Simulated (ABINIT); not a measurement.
Two runs on Ca2Pb (Fm-3m).

```cif
data_structure
_symmetry_space_group_name_H-M 'P 1'
_symmetry_Int_Tables_number 1
_cell_length_a 5.3762
_cell_length_b 5.3762
_cell_length_c 5.3762
_cell_angle_alpha 60.000
_cell_angle_beta 60.000
_cell_angle_gamma 60.000
_cell_volume 109.88
loop_
_atom_site_label
_atom_site_type_symbol
_atom_site_fract_x
_atom_site_fract_y
_atom_site_fract_z
_atom_site_occupancy
Ca1 Ca 0.75000 0.75000 0.75000 1
Ca2 Ca 0.25000 0.25000 0.25000 1
Pb3 Pb 0.00000 0.00000 0.00000 1
```

The cell and positions are those that the Materials Project relaxed with its own functionals (PBE, PBE+U or r2SCAN), kept fixed. Spin-orbit coupling is left out unless a run names it.

The first (ABINIT, G0W0 on LDA, norm-conserving files, 2×2×2 mesh, 89 bands, screening to 106.1 eV, Godby-Needs plasmon pole) moved the gap on the mesh from 0.67 eV to 1.21 eV.

**Question.** What gap does the second give (ABINIT, evGW on LDA, norm-conserving files, 2×2×2 mesh, 89 bands, screening to 106.1 eV, Godby-Needs plasmon pole, carried to self-consistency)?

1.40 eV, that is +0.19 eV from the first. Updating W too weakens the screening and widens the gap further.

The 2×2×2 mesh is coarse for this cell, which bears on the long-range parts of exchange and screening.

Where an edge is built on 6p states of lead, bismuth or thallium, scalar-relativistic gaps usually stand too wide, by a few tenths to over one eV.

Wall times in the study that this comes from, which may hold more runs than are used here (ABINIT, LDA, Ca2Pb, 3 atoms, cutoff 30 Ha), all on 4 MPI ranks of Arm Neoverse N1, shared host:

| run | k-mesh | bands | screening cutoff | frequencies | runs | wall time |
| --- | --- | --- | --- | --- | --- | --- |
| SCF | 6×6×6 | – | – | – | 1 | 53 s |
| states at fixed density | 2×2×2 | 97 | – | – | 1 | 37 s |
| screening | 2×2×2 | 89 | 3.9 Ha | plasmon pole | 1 | 14 s |
| G0W0 self-energy | 2×2×2 | 89 | 3.9 Ha | plasmon pole | 1 | 15 s |
| screening, one cycle | 2×2×2 | 89 | 3.9 Ha | plasmon pole | 4 | 7.8 to 9.3 s each |
| evGW self-energy, one cycle | 2×2×2 | 89 | 3.9 Ha | plasmon pole | 2 | 32 s each |

Each time is that of one step. Some steps read the files of earlier runs, which need not all be listed here.

[Paths, hosts, dates, memory and timing lines, banners, echoed tables and standing remarks are left out of the program output.]

[Logs are printed without paths, hosts, clocks, repeated set-up lines and the standing remarks that a program may print on its own settings, such as how far it seeks lower states.]

[Runs of the session that timed out or met a known fault of the program may be left out.]

[Hosts, paths, dates, database ids (printed as entryN), source tags and the programs' standing remarks are cut or masked in the printed files.]

[G0W0 gaps are taken among the corrected bands and points alone; a level outside them can change the order at an edge.]

[Where the unnamed code stands beside ABINIT at settings called matched, ABINIT's density can come from a denser mesh and the files from another edition; pairs whose starting gaps differed by over 0.03 eV were left out, so agreement reads better than it is.]
